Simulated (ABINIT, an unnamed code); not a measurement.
## NbC (Niobocarbide): electron-phonon coupling

How strong is the electron-phonon coupling in NbC (Niobocarbide)?

Calculated with ABINIT 10.8.3; DFT PBE, scalar-relativistic, plane waves, PseudoDojo norm-conserving pseudopotentials.

**What experiment says.**

For NbC, rocksalt (single crystal grown from Co flux), “Superconductivity and Fermi Surface Nesting in the Candidate Dirac Semimetal NbC” (2020, arxiv:2010.14259) gives, by resistivity and susceptibility with McMillan equation: electron-phonon coupling λ (from inverted McMillan equation with mu*=0.13, measured Tc and Debye …) 0.848 [Not measured directly: inferred from measured Tc and transport Debye temperature through …].

Most raw output is cut from this account.

## (1) Set-up

Symmetry: Fm-3m, No. 225, cubic system. Conventional cell: a = 4.469 Å, b = 4.469 Å, c = 4.469 Å, α = 90.00°, β = 90.00°, γ = 90.00°. Nearest to Nb lie 6 C at 2.23 Å. C has 6 Nb at 2.23 Å nearest. Farther neighbours are not listed.

## (2) A probe with smearing

A first run with smearing and empty bands tells whether the crystal has a gap, which decides between fixed occupations and smearing later on.

probe.abi

```
# ground state
tolvrs 1.0d-08
prtden 1
prtwf 1

# basis, mesh and filling
ecut 37.0
ngkpt 8 8 8
nshiftk 1
shiftk 0.0 0.0 0.0
istwfk *1
occopt 7
tsmear 0.005
nband 15
nstep 100
diemac 9.0
prtebands 0
prtgsr 0

# cell and atoms
acell 5.971781949 5.971781949 5.971781949
rprim 
    0.0 0.7071067812 0.7071067812
    0.7071067812 0.0 0.7071067812
    0.7071067812 0.7071067812 0.0
ntypat 2
znucl 41 6
natom 2
typat 1 2
xred 
    0.0 0.0 0.0
    0.5 0.5 0.5
pp_dirpath "./pseudo"
pseudos "Nb.upf, C.upf"
```

Launch:

```sh
$ OMP_NUM_THREADS=1 mpirun -n 16 abinit probe.abi > probe.log
```

It took 3.5 s on 16 MPI ranks of Arm Neoverse V2, shared host.

This step gave:

- volume per atom: 11.16 Å³
- pressure: 2.834 GPa
- gap on the k-mesh: 0 eV

No gap opens on this mesh, so smearing is kept; the printed pressure holds the stress of the finite basis too.

## (3) Relaxing the cell and atoms

The harmonic expansion needs vanishing forces, and a free crystal bears no stress, so cell and atoms are brought to rest. Stress is more sensitive to the basis than forces are: the last 3 Ha under the cutoff are smoothed with ecutsm, and the cutoff is raised above that of the later runs.

relax.abi

```
# relaxation
ionmov 2
optcell 2
dilatmx 1.08
ntime 40
tolmxf 1.0d-05
tolvrs 1.0d-14
prtwf 0
prtden 0
chksymtnons 0

# basis, mesh and filling
ecut 46.0
ecutsm 3.0
ngkpt 10 10 10
nshiftk 1
shiftk 0.0 0.0 0.0
istwfk *1
occopt 7
tsmear 0.01
nband 15
nstep 100
diemac 1000000.0
prtebands 0
prtgsr 0

# cell and atoms
acell 5.971781949 5.971781949 5.971781949
rprim 
    0.0 0.7071067812 0.7071067812
    0.7071067812 0.0 0.7071067812
    0.7071067812 0.7071067812 0.0
ntypat 2
znucl 41 6
natom 2
typat 1 2
xred 
    0.0 0.0 0.0
    0.5 0.5 0.5
pp_dirpath "./pseudo"
pseudos "Nb.upf, C.upf"
```

Launch:

```sh
$ OMP_NUM_THREADS=1 mpirun -n 16 abinit relax.abi > relax.log
```

It took 16 s on 16 MPI ranks.

The steps of the relaxation:

```
step  energy less that of the first step (eV)  largest force (eV/Å)  volume (Å³)
   1                                   0.0000                0.0000        22.32
   2                                  -0.0028                0.0000        22.56
   3                                  -0.0028                0.0000        22.57
   4                                  -0.0028                0.0000        22.57
```

```
conventional cell, symmetrised  before  after  change
                         a (Å)   4.469  4.486  +0.4 %
                         b (Å)   4.469  4.486  +0.4 %
                         c (Å)   4.469  4.486  +0.4 %
              volume (Å³/atom)   11.16  11.29  +1.2 %
```

Final coordinates:

```xyz
2
Lattice="0.0000 2.2431 2.2431 2.2431 0.0000 2.2431 2.2431 2.2431 0.0000" Properties=species:S:1:pos:R:3 pbc="T T T"
Nb    0.0000    0.0000    0.0000
C     2.2431    2.2431    2.2431
```

This step gave:

* volume per atom: 11.29 Å³
* pressure: 2.88e-6 GPa

The volume changes by +1.2 % in this run and stands +1.2 % from the first cell.

## (4) Ground state

First-order wavefunctions inherit every error of the ground state, hence the very tight tolvrs. Smearing stays on, as the first look found no gap above 0.3 eV.

gs.abi

```
# ground state
tolvrs 1.0d-16
prtden 1
prtwf 1

# basis, mesh and filling
ecut 37.0
ngkpt 12 12 12
nshiftk 1
shiftk 0.0 0.0 0.0
istwfk *1
occopt 7
tsmear 0.01
nband 15
nstep 100
diemac 1000000.0
prtebands 0
prtgsr 0

# cell and atoms
acell 5.994742555 5.994742555 5.994742555
rprim 
    0.0 0.7071067812 0.7071067812
    0.7071067812 0.0 0.7071067812
    0.7071067812 0.7071067812 0.0
ntypat 2
znucl 41 6
natom 2
typat 1 2
xred 
    0.0 0.0 0.0
    0.5 0.5 0.5
pp_dirpath "./pseudo"
pseudos "Nb.upf, C.upf"
```

Launch:

```sh
$ OMP_NUM_THREADS=1 mpirun -n 16 abinit gs.abi > gs.log
```

Elapsed: 6.7 s, on 16 MPI ranks; 1.7 min of CPU time.

This step gave:

| Quantity | Value |
| --- | --- |
| pressure | -0.5693 GPa |

The cell stands at -0.57 GPa: the relaxation ran with a smoothed and higher cutoff and on another k mesh.

## (5) Zone-centre response

At q = 0 one unit cell holds all displacements. The response is solved for single atoms along the cell's directions, and symmetry skips those that follow from others. The crystal is treated as a metal, which screens a static field, so no field response is asked.

dfpt_gamma.abi

```

# common to the responses
getwfk_filepath "gso_WFK"
kptopt 2
nqpt 1
qpt 0.0 0.0 0.0
asr 0
chneut 0

# displacements
rfphon 1
rfatpol 1 2
rfdir 1 1 1
tolvrs 1.0d-10
prtwf 0
prtpot 1

# basis, mesh and filling
ecut 37.0
ngkpt 12 12 12
nshiftk 1
shiftk 0.0 0.0 0.0
istwfk *1
occopt 7
tsmear 0.01
nband 15
nstep 100
diemac 1000000.0
prtebands 0
prtgsr 0

# cell and atoms
acell 5.994742555 5.994742555 5.994742555
rprim 
    0.0 0.7071067812 0.7071067812
    0.7071067812 0.0 0.7071067812
    0.7071067812 0.7071067812 0.0
ntypat 2
znucl 41 6
natom 2
typat 1 2
xred 
    0.0 0.0 0.0
    0.5 0.5 0.5
pp_dirpath "./pseudo"
pseudos "Nb.upf, C.upf"
```

Launch:

```sh
$ OMP_NUM_THREADS=1 mpirun -n 16 abinit dfpt_gamma.abi > dfpt_gamma.log
```

The job ended after 26 s (16 MPI ranks).

Read from the output:

```yaml
largest_acoustic_frequency_at_the_zone_centre_before_the_sum_rule: 3.31 cm⁻¹
highest_optical_zone_centre_mode_no_lo_to_term: 517.4 cm⁻¹
lowest_optical_zone_centre_mode: 517.4 cm⁻¹
```

The acoustic modes at Γ come out as far as 3.3 cm⁻¹ from zero, where they should vanish, a small numerical error.

## (6) Linear response on the mesh

Linear response treats each wavevector of the 4×4×4 mesh in the unit cell; the first-order potentials are kept for the electron-phonon matrix elements.

dfpt_q.abi

```
ndtset 7

# wavevectors
qpt1 0.25 0.0 0.0
qpt2 0.5 0.0 0.0
qpt3 0.25 0.25 0.0
qpt4 0.5 0.25 0.0
qpt5 -0.25 0.25 0.0
qpt6 0.5 0.5 0.0
qpt7 -0.25 0.5 0.25

# displacements
getwfk_filepath "gso_WFK"
getwfq_filepath "gso_WFK"
kptopt 3
nqpt 1
rfphon 1
rfatpol 1 2
rfdir 1 1 1
tolvrs 1.0d-10
prtwf 0
prtpot 1

# basis, mesh and filling
ecut 37.0
ngkpt 12 12 12
nshiftk 1
shiftk 0.0 0.0 0.0
istwfk *1
occopt 7
tsmear 0.01
nband 15
nstep 100
diemac 1000000.0
prtebands 0
prtgsr 0

# cell and atoms
acell 5.994742555 5.994742555 5.994742555
rprim 
    0.0 0.7071067812 0.7071067812
    0.7071067812 0.0 0.7071067812
    0.7071067812 0.7071067812 0.0
ntypat 2
znucl 41 6
natom 2
typat 1 2
xred 
    0.0 0.0 0.0
    0.5 0.5 0.5
pp_dirpath "./pseudo"
pseudos "Nb.upf, C.upf"
```

Launch:

```sh
$ OMP_NUM_THREADS=1 mpirun -n 16 abinit dfpt_q.abi > dfpt_q.log
```

Run time: 32 min. Hardware: 16 MPI ranks; 8.6 h of CPU time.

Numbers from this step:

```
lowest mode on the q mesh (acoustic ones at the zone centre apart) : 100.5 cm⁻¹
```

Frequencies (cm⁻¹) before the sum rule at the irreducible wavevectors but Γ, which is solved apart; negative means imaginary. Frequencies by wavevector:

```
 q (fractions)  star  mode 1  mode 2  mode 3  mode 4  mode 5  mode 6
      0.25 0 0     8   135.3   135.3   215.2   547.4   547.4   600.4
       0.5 0 0     4   100.5   100.5   146.1   576.8   576.8     639
   0.25 0.25 0     6   152.7   152.7   190.6   519.9   519.9   605.8
    0.5 0.25 0    24   171.4     186   217.7   553.8   569.2   587.6
  -0.25 0.25 0    12   126.6   172.7   194.3   522.1   573.6   614.4
     0.5 0.5 0     3   198.3   198.3   231.4   535.6   535.6   573.7
-0.25 0.5 0.25     6   175.9   218.4   218.4   538.5   538.5     585
```

## (7) Interpolated phonon bands

anaddb transforms the dynamical matrices to force constants and back along the path; points of the mesh come back as solved, but for the sum rule and, in polar crystals, the LO-TO term at Γ; the rest is interpolation.

anaddb.abi

```
ddb_filepath "all_DDB"
output_file "anaddb.abo"
outdata_prefix "anaddb"
ifcflag 1
ngqpt 4 4 4
nqshft 1
q1shft 0.0 0.0 0.0
asr 1
chneut 0
dipdip 0
dipquad 0
quadquad 0
enunit 0
eivec 0
nph1l 62
qph1l 
    0.0 0.0 0.0 1.0
    0.05 0.0 0.05 1.0
    0.1 0.0 0.1 1.0
    0.15 0.0 0.15 1.0
    0.2 0.0 0.2 1.0
    0.25 0.0 0.25 1.0
    0.3 0.0 0.3 1.0
    0.35 0.0 0.35 1.0
    0.4 0.0 0.4 1.0
    0.45 0.0 0.45 1.0
    0.5 0.0 0.5 1.0
    0.5125 0.025 0.5125 1.0
    0.525 0.05 0.525 1.0
    0.5375 0.075 0.5375 1.0
    0.55 0.1 0.55 1.0
    0.5625 0.125 0.5625 1.0
    0.575 0.15 0.575 1.0
    0.5875 0.175 0.5875 1.0
    0.6 0.2 0.6 1.0
    0.6125 0.225 0.6125 1.0
    0.625 0.25 0.625 1.0
    0.375 0.375 0.75 1.0
    0.3375 0.3375 0.675 1.0
    0.3 0.3 0.6 1.0
    0.2625 0.2625 0.525 1.0
    0.225 0.225 0.45 1.0
    0.1875 0.1875 0.375 1.0
    0.15 0.15 0.3 1.0
    0.1125 0.1125 0.225 1.0
    0.075 0.075 0.15 1.0
    0.0375 0.0375 0.075 1.0
    0.0 0.0 0.0 1.0
    0.05 0.05 0.05 1.0
    0.1 0.1 0.1 1.0
    0.15 0.15 0.15 1.0
    0.2 0.2 0.2 1.0
    0.25 0.25 0.25 1.0
    0.3 0.3 0.3 1.0
    0.35 0.35 0.35 1.0
    0.4 0.4 0.4 1.0
    0.45 0.45 0.45 1.0
    0.5 0.5 0.5 1.0
    0.5 0.475 0.525 1.0
    0.5 0.45 0.55 1.0
    0.5 0.425 0.575 1.0
    0.5 0.4 0.6 1.0
    0.5 0.375 0.625 1.0
    0.5 0.35 0.65 1.0
    0.5 0.325 0.675 1.0
    0.5 0.3 0.7 1.0
    0.5 0.275 0.725 1.0
    0.5 0.25 0.75 1.0
    0.5 0.225 0.725 1.0
    0.5 0.2 0.7 1.0
    0.5 0.175 0.675 1.0
    0.5 0.15 0.65 1.0
    0.5 0.125 0.625 1.0
    0.5 0.1 0.6 1.0
    0.5 0.075 0.575 1.0
    0.5 0.05 0.55 1.0
    0.5 0.025 0.525 1.0
    0.5 0.0 0.5 1.0
```

mrgddb.in

```
all_DDB
merged
8
dfpt_gammao_DDB
dfpt_qo_DS1_DDB
dfpt_qo_DS2_DDB
dfpt_qo_DS3_DDB
dfpt_qo_DS4_DDB
dfpt_qo_DS5_DDB
dfpt_qo_DS6_DDB
dfpt_qo_DS7_DDB
```

Launch:

```sh
$ mrgddb < mrgddb.in > mrgddb.log
$ OMP_NUM_THREADS=1 anaddb anaddb.abi > anaddb.log
```

Wall time 0.54 s (1 thread).

This step gave:

```
lowest frequency on the path : 0 cm⁻¹
```

Anaddb. Phonon branches along the path, in cm⁻¹:

```
    point  branch 1  branch 2  branch 3  branch 4  branch 5  branch 6
        Γ         0         0         0       517       517       517
  halfway       153       153       191       520       520       606
        X       198       198       231       536       536       574
  halfway       194       211       230       542       549       566
        U       175       216       222       547       557       578
jump to K       175       216       222       547       557       578
  halfway       130       171       193       525       562       609
        Γ         0         0         0       517       517       517
  halfway       135       135       215       547       547       600
        L       100       100       146       577       577       639
  halfway       146       174       201       561       564       606
        W       176       218       218       538       538       585
  halfway       193       214       227       539       559       562
        X       198       198       231       536       536       574
```

All branches are real along the path.

## (8) Density of states

Sums over the zone need many more wavevectors than were solved, so the interpolation is sampled on a dense mesh.

anaddb.abi

```
ddb_filepath "all_DDB"
output_file "anaddb.abo"
outdata_prefix "anaddb"
ifcflag 1
ngqpt 4 4 4
nqshft 1
q1shft 0.0 0.0 0.0
asr 1
chneut 0
dipdip 0
dipquad 0
quadquad 0
prtdos 2
ng2qpt 17 17 17
dosdeltae 4.5563e-06
ntemper 11
temperinc 100.0
tempermin 0.0
```

Launch:

```sh
$ OMP_NUM_THREADS=1 anaddb anaddb.abi > anaddb.log
```

Wall time 0.95 s (1 thread).

Read from the output:

| Property | Result |
| --- | --- |
| share of modes beyond 3i cm⁻¹ on the dense interpolated mesh | 0 |
| zero-point energy per atom | 68.94 meV |
| heat capacity at 300 K | 18.73 J/(mol atoms K) |
| vibrational entropy at 300 K | 18.50 J/(mol atoms K) |

The phonon density of states has structure finer than the step of the table below, so its rows give means over 20 cm⁻¹, whole bins alone (the curve runs from -30 to 666 cm⁻¹). Peaks (cm⁻¹: height): 198.0: 0.0435, 538.0: 0.0474, 574.0: 0.0496, 606.0: 0.0276.

Tetrahedra. Table of phonon density of states by wavenumber; means over each step:

```
wavenumber (cm⁻¹)  phonon density of states (1/cm⁻¹/cell)
                0                                       0
               20                                  1.7e-5
               40                                  1.1e-4
               60                                  3.4e-4
               80                                  8.2e-4
              100                                 0.00195
              120                                 0.00983
              140                                  0.0235
              160                                  0.0233
              180                                  0.0260
              200                                  0.0391
              220                                  0.0243
              240                                  4.5e-4
              260                                       0
              280                                       0
              300                                       0
              320                                       0
              340                                       0
              360                                       0
              380                                       0
              400                                       0
              420                                       0
              440                                       0
              460                                       0
              480                                       0
              500                                       0
              520                                  0.0123
              540                                  0.0397
              560                                  0.0369
              580                                  0.0253
              600                                  0.0212
              620                                  0.0129
              640                                 0.00117
```

Harmonic thermodynamic functions per atom, summed over the density of states scaled to three modes an atom; melting is ignored. Thermodynamic functions:

```
T (K)  F_vib (meV/atom)  S (J/mol-atom/K)  C_V (J/mol-atom/K)
    0             68.94                 0                   0
   50             68.87             0.673               2.338
  100              67.7             4.091               7.768
  200             59.46             11.72               14.57
  300             43.71              18.5               18.73
  400             21.48             24.23               20.98
  500              -6.2             29.06               22.25
  600            -38.51             33.19                  23
  700            -74.81             36.77               23.49
  800            -114.6             39.93               23.81
  900            -157.5             42.75               24.04
 1000            -203.1             45.29               24.21
```

At 300 K the heat capacity has reached 75 % of the Dulong-Petit value.

## (9) Levels on a dense mesh

The coupling is a sum over pairs of states at the Fermi level and needs a much denser mesh than the density does.

nscf.abi

```
# bands on a dense mesh
iscf -2
getden_filepath "gso_DEN"
tolwfr 1.0d-16
nbdbuf 2
prtwf 1

# basis, mesh and filling
ecut 37.0
ngkpt 24 24 24
nshiftk 1
shiftk 0.0 0.0 0.0
istwfk *1
occopt 7
tsmear 0.01
nband 15
nstep 100
diemac 1000000.0
prtebands 0
prtgsr 0

# cell and atoms
acell 5.994742555 5.994742555 5.994742555
rprim 
    0.0 0.7071067812 0.7071067812
    0.7071067812 0.0 0.7071067812
    0.7071067812 0.7071067812 0.0
ntypat 2
znucl 41 6
natom 2
typat 1 2
xred 
    0.0 0.0 0.0
    0.5 0.5 0.5
pp_dirpath "./pseudo"
pseudos "Nb.upf, C.upf"
```

Launch:

```sh
$ OMP_NUM_THREADS=1 mpirun -n 16 abinit nscf.abi > nscf.log
```

The job ended after 14 s (16 MPI ranks).

## (10) Coupling on the Fermi surface

The double-delta sum over the Fermi surface is done by tetrahedra, which need no width.

eph.abi

```
# electron-phonon driver
optdriver 7
eph_task 1
getwfk_filepath "nscfo_WFK"
getddb_filepath "all_DDB"
getdvdb_filepath "all_DVDB"
ddb_ngqpt 4 4 4
eph_intmeth 2
eph_fsewin 0.15
symdynmat 0
dipdip 0
dipquad 0
quadquad 0
ph_ngqpt 12 12 12
ph_nqshift 1
ph_qshift 0.0 0.0 0.0
ph_intmeth 1
ph_smear 3.0 meV
ph_ndivsm 8
ph_nqpath 3
ph_qpath 
    0.0 0.0 0.0
    0.5 0.0 0.5
    0.625 0.25 0.625
prtphdos 0

# basis, mesh and filling
ecut 37.0
ngkpt 24 24 24
nshiftk 1
shiftk 0.0 0.0 0.0
istwfk *1
occopt 7
tsmear 0.01
nband 15
nstep 100
diemac 1000000.0
prtebands 0
prtgsr 0

# cell and atoms
acell 5.994742555 5.994742555 5.994742555
rprim 
    0.0 0.7071067812 0.7071067812
    0.7071067812 0.0 0.7071067812
    0.7071067812 0.7071067812 0.0
ntypat 2
znucl 41 6
natom 2
typat 1 2
xred 
    0.0 0.0 0.0
    0.5 0.5 0.5
pp_dirpath "./pseudo"
pseudos "Nb.upf, C.upf"
```

Launch:

```sh
$ mrgdv merge all_DVDB dfpt_gammao_POT1 dfpt_gammao_POT4 dfpt_qo_DS1_POT1 dfpt_qo_DS1_POT2 dfpt_qo_DS1_POT4 dfpt_qo_DS1_POT5 dfpt_qo_DS2_POT1 dfpt_qo_DS2_POT2 dfpt_qo_DS2_POT4 dfpt_qo_DS2_POT5 dfpt_qo_DS3_POT1 dfpt_qo_DS3_POT4 dfpt_qo_DS4_POT1 dfpt_qo_DS4_POT2 dfpt_qo_DS4_POT3 dfpt_qo_DS4_POT4 dfpt_qo_DS4_POT5 dfpt_qo_DS4_POT6 dfpt_qo_DS5_POT1 dfpt_qo_DS5_POT3 dfpt_qo_DS5_POT4 dfpt_qo_DS5_POT6 dfpt_qo_DS6_POT1 dfpt_qo_DS6_POT4 dfpt_qo_DS7_POT1 dfpt_qo_DS7_POT2 dfpt_qo_DS7_POT4 dfpt_qo_DS7_POT5
$ OMP_NUM_THREADS=1 mpirun -n 16 abinit eph.abi > eph.log
```

The job ended after 60 s (16 MPI ranks; 16 min of CPU time).

Read from the output:

* electron-phonon coupling constant: 0.9528
* density of states at the Fermi level: 0.7399 states/eV/cell
* logarithmic mean frequency weighted by the coupling: 292.4 K

Couplings of single modes at the solved wavevectors; frequencies and widths converted from Hartree. Mode couplings, the first 40 of 45 rows:

```
 q (fractions)  mode  frequency (cm⁻¹)  lambda  linewidth (GHz)
         0 0 0     4             517.4       0                0
         0 0 0     5             517.4       0                0
         0 0 0     6             517.4       0                0
      0.25 0 0     1             135.3  0.1054            16.66
      0.25 0 0     2             135.3  0.1027            16.23
      0.25 0 0     3             215.2  0.0647             25.9
      0.25 0 0     4             547.3  0.0983            254.3
      0.25 0 0     5             547.3  0.0943            244.1
      0.25 0 0     6             600.3  0.0324            100.8
       0.5 0 0     1             100.5  0.9503            82.87
       0.5 0 0     2             100.5  0.9512            82.94
       0.5 0 0     3             146.1   1.641            302.6
       0.5 0 0     4             576.7  0.0357            102.6
       0.5 0 0     5             576.7  0.0364            104.5
       0.5 0 0     6               639  0.0802            282.9
   0.25 0.25 0     1             152.6  0.0624            12.56
   0.25 0.25 0     2             152.6  0.0625            12.57
   0.25 0.25 0     3             190.6    1.03            323.1
   0.25 0.25 0     4             519.9  0.0439            102.5
   0.25 0.25 0     5             519.9  0.0438            102.3
   0.25 0.25 0     6             605.8  0.0588            186.6
    0.5 0.25 0     1             171.4  0.1207            30.64
    0.5 0.25 0     2               186  0.0364            10.89
    0.5 0.25 0     3             217.7  0.0905            37.02
    0.5 0.25 0     4             553.7  0.0647            171.4
    0.5 0.25 0     5             569.2  0.0424            118.6
    0.5 0.25 0     6             587.5  0.0585            174.4
  -0.25 0.25 0     1             126.6  0.2639            36.55
  -0.25 0.25 0     2             172.7  0.9589            247.1
  -0.25 0.25 0     3             194.3  0.0276             9.01
  -0.25 0.25 0     4               522  0.0676            159.2
  -0.25 0.25 0     5             573.5  0.0531            150.9
  -0.25 0.25 0     6             614.3  0.1082            352.8
     0.5 0.5 0     1             198.3  0.0736            24.99
     0.5 0.5 0     2             198.3  0.0733            24.89
     0.5 0.5 0     3             231.4  0.2289            105.9
     0.5 0.5 0     4             535.6  0.0573            141.9
     0.5 0.5 0     5             535.6  0.0573            141.9
     0.5 0.5 0     6             573.7   0.148            420.7
-0.25 0.5 0.25     1             175.8  0.4248            113.5
```

The run also writes an interpolated α²F; it is smeared by 3 meV, which distorts soft spectra, and is not used here.

λ sums to 0.95 on the q mesh, where the acoustic modes at Γ count as zero; the strongest single coupling, 1.6, is that of mode 3 at q = (0.5 0 0) (the Gaussian sums give totals of 0.95 and 0.90).

(Continued in part 2 of 2.)

[Host names and launcher messages were left out of these logs when they were recorded.]

[Logs are printed without paths, hosts, clocks, repeated set-up lines and the standing remarks that a program may print on its own settings, such as how far it seeks lower states.]

[Hosts, paths, dates, database ids (printed as entryN), source tags and the programs' standing remarks are cut or masked in the printed files.]
